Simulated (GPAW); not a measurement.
# Energy-loss spectra of TiS2 at finite momentum

Aim: the loss function of TiS2 against energy and momentum transfer, as electron energy-loss or inelastic X-ray scattering sees it. The cell comes from an older database entry, whose edges can differ from later determinations, mostly by under a per cent.

Main program and level: GPAW 26.7.0; DFT, LDA, plane-wave PAW (GPAW data sets), scalar-relativistic, RPA, finite momentum transfer.

The database entry behind the starting cell is an old determination (1949), so it need not match the best structure at ambient conditions.

### 1. The structure

It takes space group P-3m1 (No. 164, trigonal). The conventional cell has a = 3.412 Å, b = 3.412 Å, c = 5.695 Å, α = 90.00°, β = 90.00°, γ = 120.00°. Nearest to Ti lie 6 S at 2.43 Å. Nearest to S lie 3 Ti at 2.43 Å. Farther neighbours and most contacts between anions are not listed.

### 2. Ground state

First the ground state: is it a metal or has it a gap?

This step: DFT, LDA, plane-wave PAW (GPAW data sets), scalar-relativistic, ground state (GPAW 26.7.0).

Input file gs.py:

```python
from ase import Atoms
from ase.dft.bandgap import bandgap
from gpaw import GPAW, PW, FermiDirac

atoms = Atoms(['Ti', 'S', 'S'],
              cell=[[3.411999999993, 0.000000000000, 0.000000000000],
                    [-1.705999999996, 2.954878677706, 0.000000000000],
                    [0.000000000000, 0.000000000000, 5.695000000000]],
              scaled_positions=[[0.000000000000, 0.000000000000, 0.000000000000],
                                [0.666666666667, 0.333333333333, 0.750000000000],
                                [0.333333333333, 0.666666666667, 0.250000000000]],
              pbc=[True, True, True])
atoms.calc = GPAW(mode=PW(500), xc='LDA', kpts={'size': (9, 9, 4), 'gamma': True},
                  occupations=FermiDirac(0.05), maxiter=150, txt='gs.txt')
print('energy (eV)', atoms.get_potential_energy())
print('Fermi level (eV)', atoms.calc.get_fermi_level())
print('valence electrons', atoms.calc.get_number_of_electrons())
print('gap (eV)', bandgap(atoms.calc, output=None)[0])
print('direct gap (eV)', bandgap(atoms.calc, direct=True, output=None)[0])
atoms.calc.write('gs.gpw')
```

Command:

```
OMP_NUM_THREADS=1 python gs.py
```

Numbers of over 12 decimals in the logs are rounded to 6 here.

The program printed:

```text
__  _  _
 | _ |_)|_||  |
 |__||  | ||/\| - 26.7.0

Versions:
  Python: 3.12.14
  ASE:    3.29.0
  Numpy:  2.5.5
  Scipy:  1.18.1
  Libxc:  7.0.0

Input parameters:
  mode=PW(ecut=500.0),
  kpts=MonkhorstPack(size=(9, 9, 4), gamma=True),
  maxiter=150,
  occupations=Occupations(name='fermi-dirac', width=0.05, fixmagmom=False),
  xc=XC(name='LDA')

Diagonalizing LCAO Hamiltonian
Converting LCAO to pw mode

            S

[...]
| band index |      eig [eV] | occ [0-2] |
|          0 |       -51.395 |     2.000 |
|          1 |       -27.946 |     2.000 |
|          2 |       -27.904 |     2.000 |
[...]
|         16 |         9.073 |     0.000 |
|        ... |               |           |
|         18 |        12.208 |     0.000 |

No gap
No difference between direct/indirect transitions

--- standard output ---
energy (eV) -20.816275
Fermi level (eV) 5.603354
valence electrons 24.0
gap (eV) 0.0
direct gap (eV) 0.0
[key lines of the parts left out:]
Converged in 10 steps
Free energy:     -20.819515
dipole moment: (-5.476871, -9.486219, -18.282990)  # |e|*Ang
```

Elapsed: 26 s, on 1 thread of Arm Neoverse V1, shared host; peak memory 0.16 GiB.

This step gave:

- energy: -20.82 eV
- Fermi energy: 5.603 eV
- electrons: 24

There are states at the Fermi level within the smearing, so the occupations stay smeared.

### 3. Bands for the response

At the fixed density, many empty bands are solved on the mesh of the response, since the spectrum sums over them.

This step: DFT, LDA, plane-wave PAW (GPAW data sets), scalar-relativistic, bands at fixed density (GPAW 26.7.0).

Input file nscf.py:

```python
from ase.dft.bandgap import bandgap
from gpaw import GPAW, FermiDirac

calc = GPAW('gs.gpw').fixed_density(kpts={'size': (18, 18, 12), 'gamma': True}, nbands=47, convergence={'bands': 41},
                                    occupations=FermiDirac(0.05), txt='nscf.txt')
print('gap (eV)', bandgap(calc, output=None)[0])
print('direct gap (eV)', bandgap(calc, direct=True, output=None)[0])
print('top band over the Fermi level (eV)', min(calc.get_eigenvalues(kpt=k)[40] for k in range(len(calc.get_ibz_k_points()))) - calc.get_fermi_level())
calc.write('full.gpw', mode='all')
```

Command:

```
OMP_NUM_THREADS=1 python nscf.py
```

The program printed:

```text
Diagonalizing LCAO Hamiltonian
Converting LCAO to pw mode
convergence criteria:
- Maximum integral of absolute [eigenst]ate change: 4e-08 eV^2 / valence electron
maximum number of iterations: 150

SCF iterations
|iter     |      energy | eigst |  dens |
|iter:   1||             | +3.42 |       |
|iter:   2||             | +2.06 |       |
|iter:   3||             | +1.11 |       |
[...]
|iter:  11||             | -6.65 |       |
|iter:  12||             | -7.32 |       |
|iter:  13||             | -7.88c|       |
SCF steps: 13
  __  _  _
 | _ |_)|_||  |
 |__||  | ||/\| - 26.7.0

Versions:
  Python: 3.12.14
  ASE:    3.29.0
  Numpy:  2.5.5
  Scipy:  1.18.1
  Libxc:  7.0.0

Input parameters:
  mode=PW(ecut=500.0),
  convergence={'bands': 41},
  gpts=array([18, 18, 30]),
  kpts=MonkhorstPack(size=(18, 18, 12), gamma=True),
  maxiter=150,
  nbands=47,
  occupations=Occupations(name='fermi-dirac', width=0.05, fixmagmom=False),
  parallel={},
  xc=XC(name='LDA')

--- standard output ---
gap (eV) 0.0
direct gap (eV) 0.0
top band over the Fermi level (eV) 25.456008
```

The job ended after 10 min (1 thread; peak memory 0.72 GiB).

### 4. Loss at finite momentum

The inverse dielectric function at finite momentum is what electrons and inelastic X-rays measure.

This step: DFT, LDA, plane-wave PAW (GPAW data sets), scalar-relativistic, RPA, finite momentum transfer (GPAW 26.7.0).

Input file eels.py:

```python
import numpy as np
from gpaw.response.df import DielectricFunction

df = DielectricFunction('full.gpw', frequencies={'type': 'nonlinear', 'domega0': 0.03, 'omega2': 8},
                        ecut=50,
                        eta=0.1,
                        nbands=41,
                        txt='df.txt')
for i, q_c in enumerate([[0.0000000000, 0.0000000000, 0.0833333333], [0.0000000000, 0.0000000000, 0.1666666667], [0.0000000000, 0.0000000000, 0.3333333333], [0.0000000000, 0.0000000000, 0.5000000000]]):
    df.get_eels_spectrum(xc='RPA', q_c=np.array(q_c), filename=f'eels_{i}.csv')
```

Command:

```
OMP_NUM_THREADS=1 python eels.py
```

The program printed:

```text
Using integrator: PointIntegrator
NonLinearFrequencyDescriptor(from 0.000 to 87.150 eV, 528 points)
Nonperiodic BCs:  [False False False]
Using integrator: PointIntegrator
NonLinearFrequencyDescriptor(from 0.000 to 87.150 eV, 528 points)
Nonperiodic BCs:  [False False False]
Using integrator: PointIntegrator

Calculating chi0 body with:
    Ground state adapter containing:
    Number of spins: 1
    Number of kpoints: 3888
    Number of irreducible kpoints: 394
    Number of completely occupied states: 9
    Number of partially occupied states: 14

    Linear response parametrization:
    q_c: [0.0, 0.0, 0.0833333333]
    Number of frequency points: 528
    Planewave cutoff: 50.0
    Number of bands: 41
    Number of planewaves: 37
    Broadening (eta): 0.1

Integrating chi0 body.

Symmetries of q_c:
    Direct symmetries (Uq -> q): 6
    Indirect symmetries (TUq -> q): 0
In total 6 allowed symmetries.

768 groups of equivalent kpoints. 80.246914% reduction.

Integral kind: spectral function
```

Elapsed: 4.4 min, on 1 thread; peak memory 0.32 GiB.

Read-outs, printed or worked out from the files:

| Quantity | Value |
| --- | --- |
| centre of weight of the strongest loss peak in the window | 22.04 eV |

The loss function −Im 1/ε(q,E) has structure finer than the step of the table below, so its rows give means over 2 eV, whole bins alone (the curve runs from 0 to 25.4 eV). Peaks (eV: height): q = 0.09 Å⁻¹ 21.9: 2.83; q = 0.18 Å⁻¹ 22.3: 2.85; q = 0.37 Å⁻¹ 22.0: 2.75; q = 0.55 Å⁻¹ 22.7: 2.44.

The momentum lies along (0.00, 0.00, 1.00); shown as far as the bands summed reach, 25 eV. Loss function −Im 1/ε(q,E) against energy loss; means over each step:

| energy loss (eV) | q = 0.09 Å⁻¹ | q = 0.18 Å⁻¹ | q = 0.37 Å⁻¹ | q = 0.55 Å⁻¹ |
| --- | --- | --- | --- | --- |
| 2 | 0.102 | 0.0983 | 0.0815 | 0.0604 |
| 4 | 0.109 | 0.108 | 0.106 | 0.101 |
| 6 | 0.159 | 0.159 | 0.159 | 0.158 |
| 8 | 0.150 | 0.150 | 0.152 | 0.154 |
| 10 | 0.238 | 0.232 | 0.223 | 0.211 |
| 12 | 0.401 | 0.395 | 0.364 | 0.317 |
| 14 | 0.489 | 0.486 | 0.466 | 0.431 |
| 16 | 0.727 | 0.723 | 0.691 | 0.645 |
| 18 | 1.08 | 1.06 | 1.01 | 0.926 |
| 20 | 1.62 | 1.58 | 1.43 | 1.26 |
| 22 | 2.69 | 2.66 | 2.53 | 2.26 |
| 24 | 1.58 | 1.60 | 1.70 | 1.84 |

### 5. Loss with ALDA

The adiabatic LDA kernel adds short-range exchange and correlation to the response; in crystals it binds no excitons.

This step: DFT, LDA, plane-wave PAW (GPAW data sets), scalar-relativistic, linear-response TDDFT with the ALDA kernel, finite momentum transfer (GPAW 26.7.0).

Input file eels.py:

```python
import numpy as np
from gpaw.response.df import DielectricFunction

df = DielectricFunction('full.gpw', frequencies={'type': 'nonlinear', 'domega0': 0.03, 'omega2': 8},
                        ecut=50,
                        eta=0.1,
                        nbands=41,
                        txt='df.txt')
for i, q_c in enumerate([[0.0000000000, 0.0000000000, 0.2500000000], [0.0000000000, 0.0000000000, 0.5000000000]]):
    df.get_eels_spectrum(xc='ALDA', q_c=np.array(q_c), filename=f'eels_{i}.csv')
```

Command:

```
OMP_NUM_THREADS=1 python eels.py
```

The program printed:

```text
Using integrator: PointIntegrator
NonLinearFrequencyDescriptor(from 0.000 to 87.150 eV, 528 points)
Nonperiodic BCs:  [False False False]
Using integrator: PointIntegrator
NonLinearFrequencyDescriptor(from 0.000 to 87.150 eV, 528 points)
Nonperiodic BCs:  [False False False]
Using integrator: PointIntegrator

Calculating chi0 body with:
    Ground state adapter containing:
    Number of spins: 1
    Number of kpoints: 3888
    Number of irreducible kpoints: 394
    Number of completely occupied states: 9
    Number of partially occupied states: 14

    Linear response parametrization:
    q_c: [0.0, 0.0, 0.25]
    Number of frequency points: 528
    Planewave cutoff: 50.0
    Number of bands: 41
    Number of planewaves: 37
    Broadening (eta): 0.1

Integrating chi0 body.

Symmetries of q_c:
    Direct symmetries (Uq -> q): 6
    Indirect symmetries (TUq -> q): 0
In total 6 allowed symmetries.

768 groups of equivalent kpoints. 80.246914% reduction.

Integral kind: spectral function
```

Wall time 2 min (1 thread); peak memory 0.59 GiB.

Numbers from this step:

```
centre of weight of the strongest loss peak in the window : 21.80 eV
```

The momentum lies along (0.00, 0.00, 1.00); shown as far as the bands summed reach, 25 eV. Table of loss function −Im 1/ε(q,E) by energy loss; read off at these points:

| energy loss (eV) | q = 0.28 Å⁻¹ | q = 0.55 Å⁻¹ |
| --- | --- | --- |
| 0.0 | 0 | 0 |
| 1.0 | 0.0283 | 0.0130 |
| 2.0 | 0.119 | 0.0658 |
| 3.0 | 0.0878 | 0.0931 |
| 4.0 | 0.103 | 0.0863 |
| 5.0 | 0.126 | 0.132 |
| 6.0 | 0.155 | 0.158 |
| 7.0 | 0.158 | 0.127 |
| 8.0 | 0.136 | 0.178 |
| 9.0 | 0.156 | 0.139 |
| 10.0 | 0.223 | 0.230 |
| 11.0 | 0.300 | 0.258 |
| 12.0 | 0.391 | 0.335 |
| 13.0 | 0.380 | 0.347 |
| 14.0 | 0.441 | 0.433 |
| 15.0 | 0.480 | 0.479 |
| 16.0 | 0.665 | 0.690 |
| 17.0 | 0.978 | 0.873 |
| 18.0 | 1.02 | 0.889 |
| 19.0 | 1.15 | 1.05 |
| 20.0 | 1.74 | 1.38 |
| 21.0 | 2.72 | 2.19 |
| 22.0 | 3.30 | 2.67 |
| 22.3 | 3.07 | 2.71 |
| 23.0 | 2.34 | 2.19 |
| 24.0 | 1.43 | 1.78 |
| 25.0 | 0.891 | 1.29 |

The loss function −Im 1/ε(q,E) (q = 0.28 Å⁻¹) has its highest peak at 21.9 eV.

### 6. What came out

| Item | Value |
| --- | --- |
| centre of weight of the strongest loss peak in the window (loss at finite momentum, q = 0.09 per Å) | 22.0 eV |
| centre of weight of the strongest loss peak in the window (loss with ALDA, q = 0.28 per Å) | 21.8 eV |

At q = 0.09 Å⁻¹ the loss function has distinct maxima near 17.6 eV and 22.0 eV. Loss at finite momentum: the centre of weight of the main loss peak, taken over the points above half height, moves from 22.0 eV at q = 0.09 Å⁻¹ to 22.2 eV at 0.37 Å⁻¹. Heights and fine structure depend on the k-mesh and the broadening typed. The window ends at 25 eV, and stronger loss can lie above it. 

[Machine, clock and banner lines and Python warnings are left out of the logs.]

[Logs are printed without paths, hosts, clocks, repeated set-up lines and the standing remarks that a program may print on its own settings, such as how far it seeks lower states.]

[Hosts, paths, dates, database ids (printed as entryN), source tags and the programs' standing remarks are cut or masked in the printed files.]
